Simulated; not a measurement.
# CaS (Oldhamite): band edges against volume, part 2 of 3

How does the volume move the gap of CaS (Oldhamite)?

DFT PBE, scalar-relativistic, plane waves, PAW.

So far, gap on the ground-state mesh (eV): step 2 (run at the given cell) 2.35; step 3 (another volume, V/V0 1.06) 2.47; step 4 (bands over the whole zone, band mesh 14×14×14, V/V0 1.06) 2.47; step 5 (effective masses, V/V0 1.06) 2.47.

The database entry behind the starting cell differs from later determinations by our own check (0.1 to 0.3 % short, probably kX units), so it need not match the best structure at ambient conditions.

### Step 7. Band mesh and path, band mesh 14×14×14, V/V0 1.03

input.yaml

```yaml
crystal:
  lattice:
    - [0.0, 2.8711503456, 2.8711503456]
    - [2.8711503456, 0.0, 2.8711503456]
    - [2.8711503456, 2.8711503456, 0.0]
  atoms:
    - { symbol: Ca, position: [0.0, 0.0, 0.0] }
    - { symbol: S, position: [0.5, 0.5, 0.5] }
kpoints:
  mp_grid: { grid: [8, 8, 8] }
  band_path:
    path:
      - [[0.0, 0.0, 0.0], [0.5, 0.0, 0.5], [0.625, 0.25, 0.625]]
      - [[0.375, 0.375, 0.75], [0.0, 0.0, 0.0], [0.5, 0.5, 0.5], [0.5, 0.25, 0.75], [0.5, 0.0, 0.5]]
    npoints: 8
hamiltonian:
  xc: pbe
scf:
  occupations: { method: gaussian, width: 0.01 }
  n_extra_bands: 8
output:
  eigenvalues: true
  boltztrap: { nscf_kmesh: [14, 14, 14] }
checkpoint:
  read: start.run
  write: ck
  compress: false
  write_wavefunctions: false
  write_every: 100000
```

Started as:

```sh
dft run input.yaml --threads 4 --pin off --max-ram 8192MiB --backend cpu --events-out ev --progress --plain --runs-dir out
```

Numbers of over 12 decimals in the logs are rounded to 6 here.

The log of the run:

```text
[...]
Crystal: 2 atoms, lattice volume = 47.337 Å³
Basis set: ecut = 420 eV, 941 PW (Γ)
Bands: 16, of which v1, the nominal top of the filled ones, is band 8 counted from 1 (7 counted from 0)
Symmetry: 48 space group operations
[...]
k-points: 29 of 512
[...]
--- Band table (eV; the first three rows and the last of 29) ---
  k-point 0: bands = [... 4 lower, -5.5238, 5.7159, 5.7159, 5.7159, 9.7167, 9.8810, 9.8810, 9.8810, ... 4 higher]
  k-point 1: bands = [... 4 lower, -5.4232, 5.0724, 5.5033, 5.5033, 9.8489, 10.1008, 10.1008, 10.5009, ... 4 higher]
  k-point 2: bands = [... 4 lower, -5.1681, 3.9418, 5.0815, 5.0815, 9.9749, 10.6587, 10.6587, 11.8088, ... 4 higher]
  k-point 28: bands = [... 4 lower, -4.8233, 3.9829, 3.9829, 4.2201, 10.5111, 10.5111, 11.6293, 12.0283, ... 4 higher]
[key lines of the parts left out:]
SCF converged after 3 iterations
Free energy (F): -2723.259990 eV
Fermi energy:    6.923579 eV
```

The job ended after 0.97 s (4 threads of Arm Neoverse V2, shared host; peak memory 0.28 GiB).

### Step 8. Effective masses, V/V0 1.03

input.yaml, the sections that differ from step 7:

```yaml
kpoints:
  mp_grid: { grid: [8, 8, 8] }
output:
  eigenvalues: true
  eigenstates:
    kpoints:
      - [0.0, -0.5, -0.5]
      - [0.0, -0.496344338, -0.496344338]
      - [0.003655662, -0.5, -0.496344338]
      - [0.003655662, -0.496344338, -0.5]
      - [0.002584944, -0.497415056, -0.494830113]
      - [-0.002584944, -0.497415056, -0.5]
      - [0.002584944, -0.494830113, -0.497415056]
      - [-0.002584944, -0.5, -0.497415056]
      [... 98 more points cut here ...]
# crystal, hamiltonian, scf, checkpoint: as in step 7
```

The log of the run:

```text
[...]
Crystal: 2 atoms, lattice volume = 47.337 Å³
Basis set: ecut = 420 eV, 941 PW (Γ)
Bands: 16, of which v1, the nominal top of the filled ones, is band 8 counted from 1 (7 counted from 0)
Symmetry: 48 space group operations
[...]
k-points: 29 of 512
[...]
--- Band table (eV; the first three rows and the last of 29) ---
  k-point 0: bands = [... 4 lower, -5.5238, 5.7159, 5.7159, 5.7159, 9.7167, 9.8810, 9.8810, 9.8810, ... 4 higher]
  k-point 1: bands = [... 4 lower, -5.4232, 5.0724, 5.5033, 5.5033, 9.8489, 10.1008, 10.1008, 10.5009, ... 4 higher]
  k-point 2: bands = [... 4 lower, -5.1681, 3.9418, 5.0815, 5.0815, 9.9749, 10.6587, 10.6587, 11.8088, ... 4 higher]
  k-point 28: bands = [... 4 lower, -4.8233, 3.9829, 3.9829, 4.2201, 10.5111, 10.5111, 11.6293, 12.0283, ... 4 higher]
[key lines of the parts left out:]
SCF converged after 3 iterations
Free energy (F): -2723.259990 eV
Fermi energy:    6.923579 eV
```

Wall time 0.89 s (4 threads); peak memory 0.28 GiB.

Principal masses from central differences at 0.008 and 0.03 1/Å; none where several bands meet, where no mass tensor could be fitted or where the gap at the point is too small for a parabola. Band extrema:

```csv
band,point,k1,k2,k3,valleys in the zone,degeneracy,E - E_VBM (eV),direct gap there (eV),m1 (m_e),m2 (m_e),m3 (m_e),DOS mass of one valley (m_e),conductivity mass (m_e),non-parabolicity (1/eV)
conduction,X,0,-0.5,-0.5,3,1,2.415,3.204,0.32,0.32,1.44,0.528,0.432,-
valence,Γ,0,0,0,1,3,0,4.001,-,-,-,-,-,-
```

At V/V0 = 1.03 the gap is 2.42 eV, from Γ to X, against 2.47 eV (Γ to X) at 1.06.

### Step 9. Another volume, V/V0 0.97

The next volume of the series.

The cell differs from the one that the last finished run ended in (a 4.060 → 3.980 Å, b 4.060 → 3.980 Å, c 4.060 → 3.980 Å).

input.yaml

```yaml
crystal:
  lattice:
    - [0.0, 2.8142808648, 2.8142808648]
    - [2.8142808648, 0.0, 2.8142808648]
    - [2.8142808648, 2.8142808648, 0.0]
  atoms:
    - { symbol: Ca, position: [0.0, 0.0, 0.0] }
    - { symbol: S, position: [0.5, 0.5, 0.5] }
kpoints:
  mp_grid: { grid: [8, 8, 8] }
hamiltonian:
  xc: pbe
scf:
  occupations: { method: gaussian, width: 0.02 }
output:
  forces: true
  stress: true
  eigenvalues: true
```

The log of the run:

```text
[...]
Crystal: 2 atoms, lattice volume = 44.579 Å³
Basis set: ecut = 420 eV, 893 PW (Γ), exchange–correlation on 54×54×54 points (8 copies of the dense FFT grid, shifted against one another)
Bands: 12, of which v1, the nominal top of the filled ones, is band 8 counted from 1 (7 counted from 0)
Symmetry: 48 space group operations
[...]
k-points: 29 of 512
[...]
--- Band table (eV; the first three rows and the last of 29) ---
  k-point 0: bands = [... 4 lower, -5.0978, 6.3401, 6.3401, 6.3401, 10.4961, 10.4961, 10.4961, 10.7196]
  k-point 1: bands = [... 4 lower, -4.9808, 5.6599, 6.0991, 6.0991, 10.5197, 10.7350, 10.7350, 11.4789]
  k-point 2: bands = [... 4 lower, -4.6834, 4.4539, 5.6292, 5.6292, 10.6547, 11.3409, 11.3409, 12.6182]
  k-point 28: bands = [... 4 lower, -4.3050, 4.4952, 4.4952, 4.7226, 11.2008, 11.2008, 12.4405, 12.9129]
[key lines of the parts left out:]
SCF converged after 7 iterations
Free energy (F): -2723.245508 eV
Fermi energy:    7.479695 eV
P = ⅓ Tr σ = 2.7473 GPa (27.473 kbar)
```

The job ended after 0.35 s (4 threads; peak memory 0.28 GiB).

The run ends at a pressure of 2.75 GPa.

### Step 10. Band mesh and path, band mesh 14×14×14, V/V0 0.97

input.yaml, the sections that differ from step 9:

```yaml
kpoints:
  mp_grid: { grid: [8, 8, 8] }
  band_path:
    path:
      - [[0.0, 0.0, 0.0], [0.5, 0.0, 0.5], [0.625, 0.25, 0.625]]
      - [[0.375, 0.375, 0.75], [0.0, 0.0, 0.0], [0.5, 0.5, 0.5], [0.5, 0.25, 0.75], [0.5, 0.0, 0.5]]
    npoints: 8
scf:
  occupations: { method: gaussian, width: 0.01 }
  n_extra_bands: 8
output:
  eigenvalues: true
  boltztrap: { nscf_kmesh: [14, 14, 14] }
checkpoint:
  read: start.run
  write: ck
  compress: false
  write_wavefunctions: false
  write_every: 100000
# crystal, hamiltonian: as in step 9
```

The log of the run:

```text
[...]
Crystal: 2 atoms, lattice volume = 44.579 Å³
Basis set: ecut = 420 eV, 893 PW (Γ)
Bands: 16, of which v1, the nominal top of the filled ones, is band 8 counted from 1 (7 counted from 0)
Symmetry: 48 space group operations
[...]
k-points: 29 of 512
[...]
--- Band table (eV; the first three rows and the last of 29) ---
  k-point 0: bands = [... 4 lower, -5.0977, 6.3402, 6.3402, 6.3402, 10.4961, 10.4961, 10.4961, 10.7196, ... 4 higher]
  k-point 1: bands = [... 4 lower, -4.9807, 5.6600, 6.0992, 6.0992, 10.5197, 10.7349, 10.7349, 11.4790, ... 4 higher]
  k-point 2: bands = [... 4 lower, -4.6833, 4.4540, 5.6293, 5.6293, 10.6547, 11.3408, 11.3408, 12.6182, ... 4 higher]
  k-point 28: bands = [... 4 lower, -4.3048, 4.4952, 4.4952, 4.7227, 11.2007, 11.2007, 12.4404, 12.9128, ... 4 higher]
[key lines of the parts left out:]
SCF converged after 3 iterations
Free energy (F): -2723.245514 eV
Fermi energy:    7.479730 eV
```

Elapsed: 0.99 s, on 4 threads; peak memory 0.27 GiB.

### Step 11. Curvature at the band edges, V/V0 0.97

input.yaml, the sections that differ from step 10:

```yaml
kpoints:
  mp_grid: { grid: [8, 8, 8] }
output:
  eigenvalues: true
  eigenstates:
    kpoints:
      - [0.0, -0.5, -0.5]
      - [0.0, -0.496416746, -0.496416746]
      - [0.003583254, -0.5, -0.496416746]
      - [0.003583254, -0.496416746, -0.5]
      - [0.002533743, -0.497466257, -0.494932514]
      - [-0.002533743, -0.497466257, -0.5]
      - [0.002533743, -0.494932514, -0.497466257]
      - [-0.002533743, -0.5, -0.497466257]
      [... 98 more points cut here ...]
# crystal, hamiltonian, scf, checkpoint: as in step 10
```

The log of the run:

```text
[...]
Crystal: 2 atoms, lattice volume = 44.579 Å³
Basis set: ecut = 420 eV, 893 PW (Γ)
Bands: 16, of which v1, the nominal top of the filled ones, is band 8 counted from 1 (7 counted from 0)
Symmetry: 48 space group operations
[...]
k-points: 29 of 512
[...]
--- Band table (eV; the first three rows and the last of 29) ---
  k-point 0: bands = [... 4 lower, -5.0977, 6.3402, 6.3402, 6.3402, 10.4961, 10.4961, 10.4961, 10.7196, ... 4 higher]
  k-point 1: bands = [... 4 lower, -4.9807, 5.6600, 6.0992, 6.0992, 10.5197, 10.7349, 10.7349, 11.4790, ... 4 higher]
  k-point 2: bands = [... 4 lower, -4.6833, 4.4540, 5.6293, 5.6293, 10.6547, 11.3408, 11.3408, 12.6182, ... 4 higher]
  k-point 28: bands = [... 4 lower, -4.3048, 4.4952, 4.4952, 4.7227, 11.2007, 11.2007, 12.4404, 12.9128, ... 4 higher]
[key lines of the parts left out:]
SCF converged after 3 iterations
Free energy (F): -2723.245514 eV
Fermi energy:    7.479730 eV
```

It took 0.86 s on 4 threads; peak memory 0.27 GiB.

Principal masses from central differences at 0.008 and 0.03 1/Å; none where several bands meet, where no mass tensor could be fitted or where the gap at the point is too small for a parabola. Band extrema:

```
      band  point  k1    k2    k3  valleys in the zone  degeneracy  E - E_VBM (eV)  direct gap there (eV)  m1 (m_e)  m2 (m_e)  m3 (m_e)  DOS mass of one valley (m_e)  conductivity mass (m_e)  non-parabolicity (1/eV)
conduction      X   0  -0.5  -0.5                    3           1           2.279                   3.11     0.301     0.301      1.41                         0.503                    0.408                        -
   valence      Γ   0     0     0                    1           3               0                  4.156         -         -         -                             -                        -                        -
```

At V/V0 = 0.97 the gap is 2.28 eV, from Γ to X, against 2.42 eV (Γ to X) at 1.03.

### Step 12. Another volume, V/V0 0.94

The next volume of the series.

The cell differs from the one that the last finished run ended in (a 3.980 → 3.939 Å, b 3.980 → 3.939 Å, c 3.980 → 3.939 Å).

input.yaml

```yaml
crystal:
  lattice:
    - [0.0, 2.7849633071, 2.7849633071]
    - [2.7849633071, 0.0, 2.7849633071]
    - [2.7849633071, 2.7849633071, 0.0]
  atoms:
    - { symbol: Ca, position: [0.0, 0.0, 0.0] }
    - { symbol: S, position: [0.5, 0.5, 0.5] }
kpoints:
  mp_grid: { grid: [8, 8, 8] }
hamiltonian:
  xc: pbe
scf:
  occupations: { method: gaussian, width: 0.02 }
output:
  forces: true
  stress: true
  eigenvalues: true
```

The log of the run:

```text
[...]
Crystal: 2 atoms, lattice volume = 43.200 Å³
Basis set: ecut = 420 eV, 869 PW (Γ), exchange–correlation on 54×54×54 points (8 copies of the dense FFT grid, shifted against one another)
Bands: 12, of which v1, the nominal top of the filled ones, is band 8 counted from 1 (7 counted from 0)
Symmetry: 48 space group operations
[...]
k-points: 29 of 512
[...]
--- Band table (eV; the first three rows and the last of 29) ---
  k-point 0: bands = [... 4 lower, -4.8640, 6.6840, 6.6840, 6.6840, 10.8263, 10.8263, 10.8263, 11.2721]
  k-point 1: bands = [... 4 lower, -4.7373, 5.9836, 6.4266, 6.4266, 10.8709, 11.0755, 11.0755, 11.9303]
  k-point 2: bands = [... 4 lower, -4.4152, 4.7364, 5.9293, 5.9293, 11.0195, 11.7073, 11.7073, 13.0564]
  k-point 28: bands = [... 4 lower, -4.0196, 4.7795, 4.7795, 4.9989, 11.5729, 11.5729, 12.8796, 13.3921]
[key lines of the parts left out:]
SCF converged after 6 iterations
Free energy (F): -2723.212331 eV
Fermi energy:    7.782775 eV
P = ⅓ Tr σ = 5.0218 GPa (50.218 kbar)
```

Elapsed: 0.34 s, on 4 threads; peak memory 0.28 GiB.

The run ends at a pressure of 5.02 GPa.

### Step 13. Bands over the whole zone, band mesh 14×14×14, V/V0 0.94

input.yaml, the sections that differ from step 12:

```yaml
kpoints:
  mp_grid: { grid: [8, 8, 8] }
  band_path:
    path:
      - [[0.0, 0.0, 0.0], [0.5, 0.0, 0.5], [0.625, 0.25, 0.625]]
      - [[0.375, 0.375, 0.75], [0.0, 0.0, 0.0], [0.5, 0.5, 0.5], [0.5, 0.25, 0.75], [0.5, 0.0, 0.5]]
    npoints: 8
scf:
  occupations: { method: gaussian, width: 0.01 }
  n_extra_bands: 8
output:
  eigenvalues: true
  boltztrap: { nscf_kmesh: [14, 14, 14] }
checkpoint:
  read: start.run
  write: ck
  compress: false
  write_wavefunctions: false
  write_every: 100000
# crystal, hamiltonian: as in step 12
```

The log of the run:

```text
[...]
Crystal: 2 atoms, lattice volume = 43.200 Å³
Basis set: ecut = 420 eV, 869 PW (Γ)
Bands: 16, of which v1, the nominal top of the filled ones, is band 8 counted from 1 (7 counted from 0)
Symmetry: 48 space group operations
[...]
k-points: 29 of 512
[...]
--- Band table (eV; the first three rows and the last of 29) ---
  k-point 0: bands = [... 4 lower, -4.8638, 6.6842, 6.6842, 6.6842, 10.8262, 10.8262, 10.8262, 11.2721, ... 4 higher]
  k-point 1: bands = [... 4 lower, -4.7371, 5.9837, 6.4267, 6.4267, 10.8708, 11.0754, 11.0754, 11.9302, ... 4 higher]
  k-point 2: bands = [... 4 lower, -4.4150, 4.7365, 5.9295, 5.9295, 11.0195, 11.7072, 11.7072, 13.0563, ... 4 higher]
  k-point 28: bands = [... 4 lower, -4.0194, 4.7797, 4.7797, 4.9991, 11.5728, 11.5728, 12.8795, 13.3919, ... 4 higher]
[key lines of the parts left out:]
SCF converged after 3 iterations
Free energy (F): -2723.212338 eV
Fermi energy:    7.782839 eV
```

It took 0.9 s on 4 threads; peak memory 0.28 GiB.

### Step 14. Curvature at the band edges, V/V0 0.94

input.yaml, the sections that differ from step 13:

```yaml
kpoints:
  mp_grid: { grid: [8, 8, 8] }
output:
  eigenvalues: true
  eigenstates:
    kpoints:
      - [0.0, -0.5, -0.5]
      - [0.0, -0.496454075, -0.496454075]
      - [0.003545925, -0.5, -0.496454075]
      - [0.003545925, -0.496454075, -0.5]
      - [0.002507348, -0.497492652, -0.494985304]
      - [-0.002507348, -0.497492652, -0.5]
      - [0.002507348, -0.494985304, -0.497492652]
      - [-0.002507348, -0.5, -0.497492652]
      [... 98 more points cut here ...]
# crystal, hamiltonian, scf, checkpoint: as in step 13
```

The log of the run:

```text
[...]
Crystal: 2 atoms, lattice volume = 43.200 Å³
Basis set: ecut = 420 eV, 869 PW (Γ)
Bands: 16, of which v1, the nominal top of the filled ones, is band 8 counted from 1 (7 counted from 0)
Symmetry: 48 space group operations
[...]
k-points: 29 of 512
[...]
--- Band table (eV; the first three rows and the last of 29) ---
  k-point 0: bands = [... 4 lower, -4.8638, 6.6842, 6.6842, 6.6842, 10.8262, 10.8262, 10.8262, 11.2721, ... 4 higher]
  k-point 1: bands = [... 4 lower, -4.7371, 5.9837, 6.4267, 6.4267, 10.8708, 11.0754, 11.0754, 11.9302, ... 4 higher]
  k-point 2: bands = [... 4 lower, -4.4150, 4.7365, 5.9295, 5.9295, 11.0195, 11.7072, 11.7072, 13.0563, ... 4 higher]
  k-point 28: bands = [... 4 lower, -4.0194, 4.7797, 4.7797, 4.9991, 11.5728, 11.5728, 12.8795, 13.3919, ... 4 higher]
[key lines of the parts left out:]
SCF converged after 3 iterations
Free energy (F): -2723.212338 eV
Fermi energy:    7.782839 eV
```

Elapsed: 0.81 s, on 4 threads; peak memory 0.28 GiB.

Principal masses from central differences at 0.008 and 0.03 1/Å; none where several bands meet, where no mass tensor could be fitted or where the gap at the point is too small for a parabola. Band extrema:

```csv
band,point,k1,k2,k3,valleys in the zone,degeneracy,E - E_VBM (eV),direct gap there (eV),m1 (m_e),m2 (m_e),m3 (m_e),DOS mass of one valley (m_e),conductivity mass (m_e),non-parabolicity (1/eV)
conduction,X,0,-0.5,-0.5,3,1,2.197,3.049,0.291,0.291,1.4,0.491,0.395,-
valence,Γ,0,0,0,1,3,0,4.142,-,-,-,-,-,-
```

At V/V0 = 0.94 the gap is 2.20 eV, from Γ to X, against 2.28 eV (Γ to X) at 0.97.

### Step 15. Another volume, V/V0 0.9

The next volume of the series.

The cell differs from the one that the last finished run ended in (a 3.939 → 3.882 Å, b 3.939 → 3.882 Å, c 3.939 → 3.882 Å).

input.yaml

```yaml
crystal:
  lattice:
    - [0.0, 2.7448863204, 2.7448863204]
    - [2.7448863204, 0.0, 2.7448863204]
    - [2.7448863204, 2.7448863204, 0.0]
  atoms:
    - { symbol: Ca, position: [0.0, 0.0, 0.0] }
    - { symbol: S, position: [0.5, 0.5, 0.5] }
kpoints:
  mp_grid: { grid: [8, 8, 8] }
hamiltonian:
  xc: pbe
scf:
  occupations: { method: gaussian, width: 0.02 }
output:
  forces: true
  stress: true
  eigenvalues: true
```

The log of the run:

```text
[...]
Crystal: 2 atoms, lattice volume = 41.362 Å³
Basis set: ecut = 420 eV, 869 PW (Γ), exchange–correlation on 54×54×54 points (8 copies of the dense FFT grid, shifted against one another)
Bands: 12, of which v1, the nominal top of the filled ones, is band 8 counted from 1 (7 counted from 0)
Symmetry: 48 space group operations
[...]
k-points: 29 of 512
[...]
--- Band table (eV; the first three rows and the last of 29) ---
  k-point 0: bands = [... 4 lower, -4.5268, 7.1806, 7.1806, 7.1806, 11.2929, 11.2929, 11.2929, 11.9813]
  k-point 1: bands = [... 4 lower, -4.3855, 6.4507, 6.8982, 6.8982, 11.3626, 11.5568, 11.5568, 12.4738]
  k-point 2: bands = [... 4 lower, -4.0260, 5.1448, 6.3606, 6.3606, 11.5356, 12.2256, 12.2256, 13.6800]
  k-point 28: bands = [... 4 lower, -3.6076, 5.1929, 5.1929, 5.3972, 12.1010, 12.1010, 13.5042, 14.0741]
[key lines of the parts left out:]
SCF converged after 6 iterations
Free energy (F): -2723.134579 eV
Fermi energy:    8.216537 eV
P = ⅓ Tr σ = 8.6557 GPa (86.557 kbar)
```

Elapsed: 0.34 s, on 4 threads; peak memory 0.28 GiB.

The run ends at a pressure of 8.66 GPa.

### Step 16. Bands over the whole zone, band mesh 16×16×16, V/V0 0.9

input.yaml, the sections that differ from step 15:

```yaml
kpoints:
  mp_grid: { grid: [8, 8, 8] }
  band_path:
    path:
      - [[0.0, 0.0, 0.0], [0.5, 0.0, 0.5], [0.625, 0.25, 0.625]]
      - [[0.375, 0.375, 0.75], [0.0, 0.0, 0.0], [0.5, 0.5, 0.5], [0.5, 0.25, 0.75], [0.5, 0.0, 0.5]]
    npoints: 8
scf:
  occupations: { method: gaussian, width: 0.01 }
  n_extra_bands: 8
output:
  eigenvalues: true
  boltztrap: { nscf_kmesh: [16, 16, 16] }
checkpoint:
  read: start.run
  write: ck
  compress: false
  write_wavefunctions: false
  write_every: 100000
# crystal, hamiltonian: as in step 15
```

The log of the run:

```text
[...]
Crystal: 2 atoms, lattice volume = 41.362 Å³
Basis set: ecut = 420 eV, 869 PW (Γ)
Bands: 16, of which v1, the nominal top of the filled ones, is band 8 counted from 1 (7 counted from 0)
Symmetry: 48 space group operations
[...]
k-points: 29 of 512
[...]
--- Band table (eV; the first three rows and the last of 29) ---
  k-point 0: bands = [... 4 lower, -4.5266, 7.1808, 7.1808, 7.1808, 11.2928, 11.2928, 11.2928, 11.9812, ... 4 higher]
  k-point 1: bands = [... 4 lower, -4.3852, 6.4509, 6.8984, 6.8984, 11.3625, 11.5567, 11.5567, 12.4737, ... 4 higher]
  k-point 2: bands = [... 4 lower, -4.0257, 5.1449, 6.3608, 6.3608, 11.5356, 12.2254, 12.2254, 13.6799, ... 4 higher]
  k-point 28: bands = [... 4 lower, -3.6073, 5.1930, 5.1930, 5.3974, 12.1010, 12.1010, 13.5042, 14.0739, ... 4 higher]
[key lines of the parts left out:]
SCF converged after 3 iterations
Free energy (F): -2723.134588 eV
Fermi energy:    8.216617 eV
```

Run time: 1 s. Hardware: 4 threads; peak memory 0.28 GiB; 3.4 s of CPU time.

(Part 2 of 3 ends here.)

[Launcher and loader lines and one remark on files are left out of these logs.]

[Logs are printed without paths, hosts, clocks, repeated set-up lines and the standing remarks that a program may print on its own settings, such as how far it seeks lower states.]

[Hosts, paths, dates, database ids (printed as entryN), source tags and the programs' standing remarks are cut or masked in the printed files.]
